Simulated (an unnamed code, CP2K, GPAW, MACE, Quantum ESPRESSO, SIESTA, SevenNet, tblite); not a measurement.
# CP2K on liquid K2CO3 at 1100 K (108 atoms): settings against a plane-wave reference

How do the settings of CP2K change the result for liquid K2CO3 at 1100 K (108 atoms)? A plane-wave run serves as the yardstick.

Calculated with CP2K 2026.2; the method is named at each step.

## Step 1: The starting structure

The cell holds 108 atoms: 18 C, 54 O and 36 K. Cell: a = 12.892 Å, b = 12.892 Å, c = 12.892 Å, α = 90.0°, β = 90.0°, γ = 90.0°. 36 K+, 18 CO3 2- placed at random, at 1.93 g/cm³; overlaps pushed apart, then 10 ps at 1500 K with harmonic planar carbonate ions with charges +1 on C and -1 on O; Joung-Cheatham ions (J. Phys. Chem. B 112, 9020 (2008)); charges of ions scaled by 0.8. Snapshot after 20 ps at 1100 K and fixed volume. The starting density is a measured one. Then every atom was moved at random, 0.03 Å r.m.s. a Cartesian component.

The yardstick, on the same geometry:

```
method                                           : Kohn-Sham DFT, PBE, PAW, plane waves (unnamed code); cutoff 420 eV, Γ point, fermi-dirac smearing of 0.05 eV; PAW set soft_2
r.m.s. force component                           : 2.956 eV/Å
longest force                                    : 14.58 eV/Å
pressure                                         : 6.808 GPa
gap (highest filled to lowest empty level) : 0.9416 eV
SCF cycles                                       : 11
time                                             : 43 s on 4 threads of Arm Neoverse V1, shared host
CPU time                                         : 2.8 min
```

## Step 2: PBE, DZVP-UZH, 600/50 Ry, OT DIIS

Method: Kohn-Sham DFT, PBE, GTH-PBE pseudopotentials, Gaussian and plane waves, DZVP-MOLOPT (UZH set), orbital transformation.

Input file input.inp:

```
&GLOBAL
  PROJECT cell
  RUN_TYPE ENERGY_FORCE
  PRINT_LEVEL LOW
&END GLOBAL
&FORCE_EVAL
  METHOD QS
  STRESS_TENSOR ANALYTICAL
  &DFT
    BASIS_SET_FILE_NAME BASIS_MOLOPT_UZH
    POTENTIAL_FILE_NAME POTENTIAL_UZH
    &MGRID
      CUTOFF 600
      REL_CUTOFF 50
      NGRIDS 5
    &END MGRID
    &QS
      EPS_DEFAULT 1.0E-12
    &END QS
    &SCF
      SCF_GUESS ATOMIC
      EPS_SCF 1.0E-06
      MAX_SCF 30
      &OT
        MINIMIZER DIIS
        PRECONDITIONER FULL_ALL
        ENERGY_GAP 0.001
      &END OT
      &OUTER_SCF
        EPS_SCF 1.0E-06
        MAX_SCF 8
      &END OUTER_SCF
      &PRINT
        &RESTART OFF
        &END RESTART
      &END PRINT
    &END SCF
    &XC
      &XC_FUNCTIONAL PBE
      &END XC_FUNCTIONAL
    &END XC
    &PRINT
      &MULLIKEN ON
      &END MULLIKEN
      &HIRSHFELD ON
        SHAPE_FUNCTION DENSITY
      &END HIRSHFELD
      &MO_CUBES
        NHOMO 1
        NLUMO 4
        WRITE_CUBE F
      &END MO_CUBES
    &END PRINT
  &END DFT
  &SUBSYS
    &CELL
      A 12.89176 0.00000 0.00000
      B 0.00000 12.89176 0.00000
      C 0.00000 0.00000 12.89176
    &END CELL
    &TOPOLOGY
      COORD_FILE_NAME structure.xyz
      COORD_FILE_FORMAT XYZ
    &END TOPOLOGY
    &KIND C
      BASIS_SET DZVP-MOLOPT-PBE-GTH-q4
      POTENTIAL GTH-PBE-q4
    &END KIND
    &KIND O
      BASIS_SET DZVP-MOLOPT-PBE-GTH-q6
      POTENTIAL GTH-PBE-q6
    &END KIND
    &KIND K
      BASIS_SET DZVP-MOLOPT-PBE-GTH-q9
      POTENTIAL GTH-PBE-q9
    &END KIND
  &END SUBSYS
  &PRINT
    &FORCES ON
    &END FORCES
    &STRESS_TENSOR ON
    &END STRESS_TENSOR
  &END PRINT
&END FORCE_EVAL
```

Input file structure.xyz:

```xyz
108

C 3.22010 5.00948 8.64328
O 2.06926 4.85065 9.19647
O 4.05136 4.13619 8.57998
O 3.55013 6.29750 8.47801
C 11.73833 7.70347 12.67956
O 11.71745 8.78445 0.19699
O 10.85486 7.28410 11.93725
O 12.79662 6.97779 0.15921
C 10.86904 2.08473 2.47006
O 11.41630 3.17769 2.26573
O 9.85820 1.93660 1.94163
O 11.19263 1.13486 3.49006
C 10.16025 1.33249 8.00256
O 8.95139 1.69217 8.06625
O 10.63196 0.42388 8.73365
O 10.98107 2.06436 7.31478
C 12.78966 0.76861 11.48037
O 0.03391 2.03316 11.37324
O 11.76657 0.35311 11.73705
O 0.97900 0.22457 11.73808
C 3.85012 12.32865 8.26181
O 3.30171 11.27436 8.19542
O 5.24269 12.34090 8.01919
O 3.31550 0.38353 8.75570
C 3.23957 12.33187 3.38293
O 2.81105 0.00155 2.34179
O 2.50951 11.43035 3.76478
O 4.33137 12.72907 3.77277
C 8.20161 4.94657 11.20023
O 7.76032 6.10786 10.93840
O 9.39500 4.67249 11.66524
O 7.41985 3.90156 10.75302
C 2.88685 4.22966 12.88622
O 3.00546 3.03820 0.25423
O 2.32761 5.04300 0.97010
O 3.29023 4.83866 11.94409
C 7.22506 12.74686 12.59332
O 7.90458 11.83580 12.07803
O 6.61992 0.44631 11.73924
O 7.12167 0.08380 0.96546
C 2.89742 3.81764 5.17527
O 2.47599 2.81337 5.62777
O 4.11054 4.09919 5.43452
O 2.16105 4.67326 4.79883
C 6.80272 4.38732 3.76298
O 7.34315 5.41351 3.25788
O 7.07049 3.97788 4.91215
O 6.05358 3.70032 3.04980
C 8.91826 10.59844 3.79972
O 8.54775 9.61429 3.04955
O 8.08172 11.38097 4.01978
O 10.26532 10.62126 3.90092
C 7.68774 9.11099 8.13638
O 6.87066 9.84118 7.64365
O 8.58359 9.55421 8.98697
O 7.75001 7.79887 7.91399
[... 48 atom lines left out ...]
K 6.92171 7.56450 4.93870
K 3.53080 2.44956 2.61303
K 9.43819 4.93664 1.38741
K 2.86958 2.38420 10.28453
```

On the command line:

```console
$ OMP_NUM_THREADS=2 cp2k.psmp -i input.inp > output.txt
```

Numbers of over 12 decimals in the logs are rounded to 6 here.

Log:

```text
CP2K| version string:                                       CP2K version 2026.2
 CP2K| Input file name                                                 input.inp
 GLOBAL| Basis set file name                                    BASIS_MOLOPT_UZH
 GLOBAL| Potential file name                                       POTENTIAL_UZH
 GLOBAL| Run type                                                   ENERGY_FORCE
 GLOBAL| Total number of message passing processes                             1
 GLOBAL| Number of threads for this process                                    2
 TOTAL NUMBERS AND MAXIMUM NUMBERS
  Total number of            - Atomic kinds:                                   3
                             - Atoms:                                        108
                             - Shell sets:                                   108
                             - Shells:                                       576
                             - Primitive Cartesian functions:                576
                             - Cartesian basis functions:                   1548
                             - Spherical basis functions:                   1440
  Maximum angular momentum of- Orbital basis functions:                        2
                             - Local part of the GTH pseudopotential:          2
                             - Non-local part of the GTH pseudopotential:      3
 SCF PARAMETERS         Density guess:                                    ATOMIC
                        max_scf:                                              30
                        eps_scf:                                        1.00E-06
                        Outer loop SCF in use
                        eps_scf                                         1.00E-06
                        max_scf                                                8
 Extrapolation method: initial_guess
 Number of electrons:                                                        720
[... lines left out ...]
  Step     Update method    Convergence         Total energy    Change
[... lines left out ...]
  Total energy:                                             -1987.756674
[... lines left out ...]
                                         using   7 DIIS vectors
                                         safer DIIS on
  Preconditioner : FULL_ALL            : diagonalization, state selective
  Precond_solver : DEFAULT
  stepsize       :    0.15000000                  energy_gap     :    0.00100000
  eps_taylor     :   0.10000E-15                  max_taylor     :             4
  ----------------------------------- OT ---------------------------------------
  Step     Update method      Convergence         Total energy    Change
[...]
6 OT DIIS     0.15E+00     0.00000128     -1987.7662569072 -6.68E-08
     7 OT DIIS     0.15E+00     0.00000039     -1987.7662569378 -3.06E-08
  *** SCF run converged in     7 steps ***
  Electronic density on regular grids:       -720.0000000140       -0.0000000140
  Core density on regular grids:              719.9999999997       -0.0000000003
  Total charge density on r-space grids:       -0.0000000143
  Total charge density g-space grids:          -0.0000000143
  Overlap energy of the core charge distribution:               2.21148e-05
  Self energy of the core charge distribution:              -4657.738308
  Core Hamiltonian energy:                                   1234.385001
  Hartree energy:                                            1817.655596
  Exchange-correlation energy:                               -382.068568
  Total energy:                                             -1987.766257
  outer SCF iter =    2 RMS gradient =   0.39E-06 energy =      -1987.7662569378
  outer SCF loop converged in   2 iterations or   37 steps
 !-----------------------------------------------------------------------------!
                     Mulliken Population Analysis
 #  Atom  Element  Kind  Atomic population                           Net charge
       1     C        1          3.709882                              0.290118
       2     O        2          6.603394                             -0.603394
       3     O        2          6.490699                             -0.490699
[...]
107     K        3          8.250588                              0.749412
     108     K        3          8.276680                              0.723320
 # Total charge                            720.000000                 -0.000000
 !-----------------------------------------------------------------------------!
 !-----------------------------------------------------------------------------!
                           Hirshfeld Charges
  #Atom  Element  Kind  Ref Charge     Population                    Net charge
      1       C      1       4.000          3.816                         0.184
      2       O      2       6.000          6.338                        -0.338
      3       O      2       6.000          6.279                        -0.279
[...]
107       K      3       9.000          8.547                         0.453
    108       K      3       9.000          8.634                         0.366
  Total Charge                                                           -0.000
 !-----------------------------------------------------------------------------!
  Eigenvalues of the occupied subspace spin            1
      -1.06163292     -1.05102843     -1.04840592     -1.04835133
      -1.04516510     -1.04082802     -1.03726286     -1.03651115
      -1.03297289     -1.02316869     -1.02170241     -1.02153398
[...]
0.09370404      0.09964403      0.10024382      0.12503201
 Fermi Energy [eV] :    3.402294
  Using OT eigensolver for additional unoccupied orbitals spin            1
  Lowest Eigenvalues of the unoccupied subspace spin            1
 OT| Eigensolver reached convergence in 175 iterations
       0.15689776      0.18285380      0.18812325      0.19449906
 HOMO - LUMO gap [eV] :    0.867111
 ENERGY| Total FORCE_EVAL ( QS ) energy [hartree]          -1987.766257
 FORCES| Atomic forces [hartree/bohr]
 FORCES|   Atom     x               y               z               |f|
 FORCES|      1 -2.95803596E-02  9.07045499E-02  4.03811181E-02   1.03599941E-01
 FORCES|      2 -5.15263457E-02 -2.73004240E-02 -4.35083153E-03   5.84739873E-02
 FORCES|      3  7.34995583E-02 -8.03079721E-02 -1.80460247E-02   1.10350417E-01
[...]
FORCES|    107 -7.45249195E-03 -6.40459773E-03  2.44363602E-03   1.01257032E-02
 FORCES|    108 -8.30794435E-03  1.12594609E-02 -1.92452156E-03   1.41244888E-02
 FORCES| Sum    -4.30149345E-03 -7.65779829E-03  1.36232720E-02
 FORCES| Total atomic force                                       1.62092029E-02
 STRESS| Analytical stress tensor [bar]
 STRESS|                        x                   y                   z
 STRESS|      x        9.12408988335E+04   3.33296345011E+03   3.35403794297E+03
 STRESS|      y        3.33296345011E+03   1.12648525344E+05  -1.53783591993E+04
 STRESS|      z        3.35403794297E+03  -1.53783591993E+04   4.64791246710E+04
 STRESS| 1/3 Trace                                             8.34561829496E+04
```

Banners, paths, timers and routine set-up lines are dropped from the logs unmarked, and long logs keep their key lines alone; longer cuts are marked.

Compared with the plane-wave run:

```yaml
r_m_s_force_component: 3.27 eV/Å
r_m_s_difference_of_force_components: 363.9 meV/Å
longest_difference_of_force_vectors: 1523 meV/Å
force_difference_over_r_m_s_force: 12.31 %
slope_of_forces_against_the_reference_s: 1.104
correlation_of_force_components: 0.9982
spacing_of_highest_filled_and_lowest_empty_level: 0.8671 eV
gap_difference: -0.0745 eV
pressure: 8.346 GPa
pressure_difference: 1.538 GPa
```

Length of the force difference by element (eV/Å):

| element | atoms | mean | most |
| --- | --- | --- | --- |
| C | 18 | 0.46 | 0.95 |
| K | 36 | 0.055 | 0.11 |
| O | 54 | 0.79 | 1.5 |

Local excerpt of 9 atoms (numbers count through the whole input) about K96, whose charge lies farthest from its element's mean; x, y, z are measured from there.

| atom | x | y | z | distance (Å) | bonds | Hirshfeld charge (e) | Fx | Fy | Fz (eV/Å) |
| --- | --- | --- | --- | --- | --- | --- | --- | --- | --- |
| K96 | 0.00 | 0.00 | 0.00 | 0.00 | 4 | 0.49 | 0.57 | 0.08 | 0.31 |
| O27 | 1.16 | 0.83 | -2.14 | 2.57 | 4 | -0.33 | -2.73 | -5.43 | 4.01 |
| O22 | 1.96 | 0.67 | 2.29 | 3.08 | 5 | -0.31 | -4.31 | -8.31 | -1.62 |
| O67 | -0.32 | -2.00 | 2.42 | 3.15 | 5 | -0.31 | 2.45 | -1.37 | -3.18 |
| O66 | -1.73 | -0.38 | 2.73 | 3.26 | 5 | -0.32 | -3.54 | 6.84 | -3.17 |
| O60 | 1.42 | -2.54 | -1.75 | 3.39 | 5 | -0.30 | -9.18 | -2.01 | -1.70 |
| K86 | -3.04 | -1.68 | 0.78 | 3.56 | 4 | 0.46 | -0.38 | -0.20 | -0.20 |
| C65 | -1.12 | -1.35 | 3.12 | 3.58 | 3 | 0.16 | 1.66 | -4.00 | 0.41 |
| C25 | 1.89 | 1.73 | -2.52 | 3.60 | 3 | 0.18 | -0.49 | 1.21 | -2.47 |

Forces lie 12 % from the reference's.

The forces add up to 0.83 eV/Å instead of zero, usually a sign of too coarse a grid.

## Step 3: PBE, DZVP-MOLOPT-SR, 600/50 Ry, OT DIIS

Method: Kohn-Sham DFT, PBE, GTH-PBE pseudopotentials, Gaussian and plane waves, DZVP-MOLOPT-SR-GTH, orbital transformation.

Edit input.inp of step 2 so:

```diff
@@ -9,4 +9,4 @@
   &DFT
-    BASIS_SET_FILE_NAME BASIS_MOLOPT_UZH
-    POTENTIAL_FILE_NAME POTENTIAL_UZH
+    BASIS_SET_FILE_NAME BASIS_MOLOPT
+    POTENTIAL_FILE_NAME GTH_POTENTIALS
     &MGRID
@@ -60,8 +60,31 @@
     &END CELL
-    &TOPOLOGY
-      COORD_FILE_NAME structure.xyz
-      COORD_FILE_FORMAT XYZ
-    &END TOPOLOGY
+    &COORD
+      C 3.22010 5.00948 8.64328
+      O 2.06926 4.85065 9.19647
+      O 4.05136 4.13619 8.57998
+      O 3.55013 6.29750 8.47801
+      C 11.73833 7.70347 12.67956
+      O 11.71745 8.78445 0.19699
+      O 10.85486 7.28410 11.93725
+      O 12.79662 6.97779 0.15921
+      C 10.86904 2.08473 2.47006
+      O 11.41630 3.17769 2.26573
+      O 9.85820 1.93660 1.94163
+      O 11.19263 1.13486 3.49006
+      C 10.16025 1.33249 8.00256
+      O 8.95139 1.69217 8.06625
+      O 10.63196 0.42388 8.73365
+      O 10.98107 2.06436 7.31478
+      C 12.78966 0.76861 11.48037
+      O 0.03391 2.03316 11.37324
+      O 11.76657 0.35311 11.73705
+      O 0.97900 0.22457 11.73808
+[... 84 atom lines left out ...]
+      K 6.92171 7.56450 4.93870
+      K 3.53080 2.44956 2.61303
+      K 9.43819 4.93664 1.38741
+      K 2.86958 2.38420 10.28453
+    &END COORD
     &KIND C
-      BASIS_SET DZVP-MOLOPT-PBE-GTH-q4
+      BASIS_SET DZVP-MOLOPT-SR-GTH-q4
       POTENTIAL GTH-PBE-q4
@@ -69,3 +92,3 @@
     &KIND O
-      BASIS_SET DZVP-MOLOPT-PBE-GTH-q6
+      BASIS_SET DZVP-MOLOPT-SR-GTH-q6
       POTENTIAL GTH-PBE-q6
@@ -73,3 +96,3 @@
     &KIND K
-      BASIS_SET DZVP-MOLOPT-PBE-GTH-q9
+      BASIS_SET DZVP-MOLOPT-SR-GTH-q9
       POTENTIAL GTH-PBE-q9
```

Log:

```text
CP2K| version string:                                       CP2K version 2026.2
 CP2K| Input file name                                                 input.inp
 GLOBAL| Basis set file name                                        BASIS_MOLOPT
 GLOBAL| Potential file name                                      GTH_POTENTIALS
[... lines left out ...]
  Total energy:                                             -1987.613888
[... lines left out ...]
  Step     Update method    Convergence         Total energy    Change
[... lines left out ...]
  *** SCF run converged in     8 steps ***
[... lines left out ...]
  Total energy:                                             -1987.632121
[... lines left out ...]
  outer SCF loop converged in   2 iterations or   38 steps
[... lines left out ...]
 Fermi Energy [eV] :    3.407754
[... lines left out ...]
 OT| Eigensolver reached convergence in 161 iterations
[... lines left out ...]
 ENERGY| Total FORCE_EVAL ( QS ) energy [hartree]          -1987.632122
[... lines left out ...]
 FORCES|      1 -2.84061028E-02  9.02026479E-02  4.26893649E-02   1.03758403E-01
 FORCES|      2 -4.64862303E-02 -2.65567263E-02 -7.04161438E-03   5.39982746E-02
 FORCES|      3  6.85342662E-02 -7.55090676E-02 -1.79824625E-02   1.03546772E-01
[...]
FORCES|    107 -7.43192523E-03 -6.71211035E-03  2.29689433E-03   1.02743205E-02
 FORCES|    108 -8.31802204E-03  1.10526200E-02 -2.28621060E-03   1.40205798E-02
 FORCES| Sum    -4.27648756E-03 -7.99858226E-03  1.34652558E-02
 FORCES| Total atomic force                                       1.62351094E-02
 STRESS| Analytical stress tensor [bar]
 STRESS|                        x                   y                   z
 STRESS|      x        8.29521255599E+04   3.65039515191E+03   3.00337233476E+03
 STRESS|      y        3.65039515191E+03   1.04295575825E+05  -1.46890253382E+04
 STRESS|      z        3.00337233476E+03  -1.46890253382E+04   4.09137088187E+04
 STRESS| 1/3 Trace                                             7.60538034011E+04
```

Compared with the plane-wave run:

| Item | Value |
| --- | --- |
| r.m.s. force component | 3.16 eV/Å |
| r.m.s. difference of force components | 226.4 meV/Å |
| longest difference of force vectors | 1015 meV/Å |
| force difference over r.m.s. force | 7.658 % |
| slope of forces against the reference's | 1.068 |
| correlation of force components | 0.9995 |
| gap (highest filled to lowest empty level) | 0.8191 eV |
| gap difference | -0.1225 eV |
| pressure | 7.605 GPa |
| pressure difference | 0.7973 GPa |

Against the first run (12 %), the force difference from the reference is 7.7 %, with 1440 basis functions against 1440; this set comes with other potentials too, so the change isn't the basis's alone.

The forces add up to 0.83 eV/Å instead of zero, usually a sign of too coarse a grid.

[end of part 1 of 2]

[Also dropped from logs without a mark: logging warnings of Python, and SIESTA's first energy breakdown and zero terms.]

[Logs are printed without paths, hosts, clocks, repeated set-up lines and the standing remarks that a program may print on its own settings, such as how far it seeks lower states.]

[Hosts, paths, dates, database ids (printed as entryN), source tags and the programs' standing remarks are cut or masked in the printed files.]

[This study's Quantum ESPRESSO runs used version 7.5.]
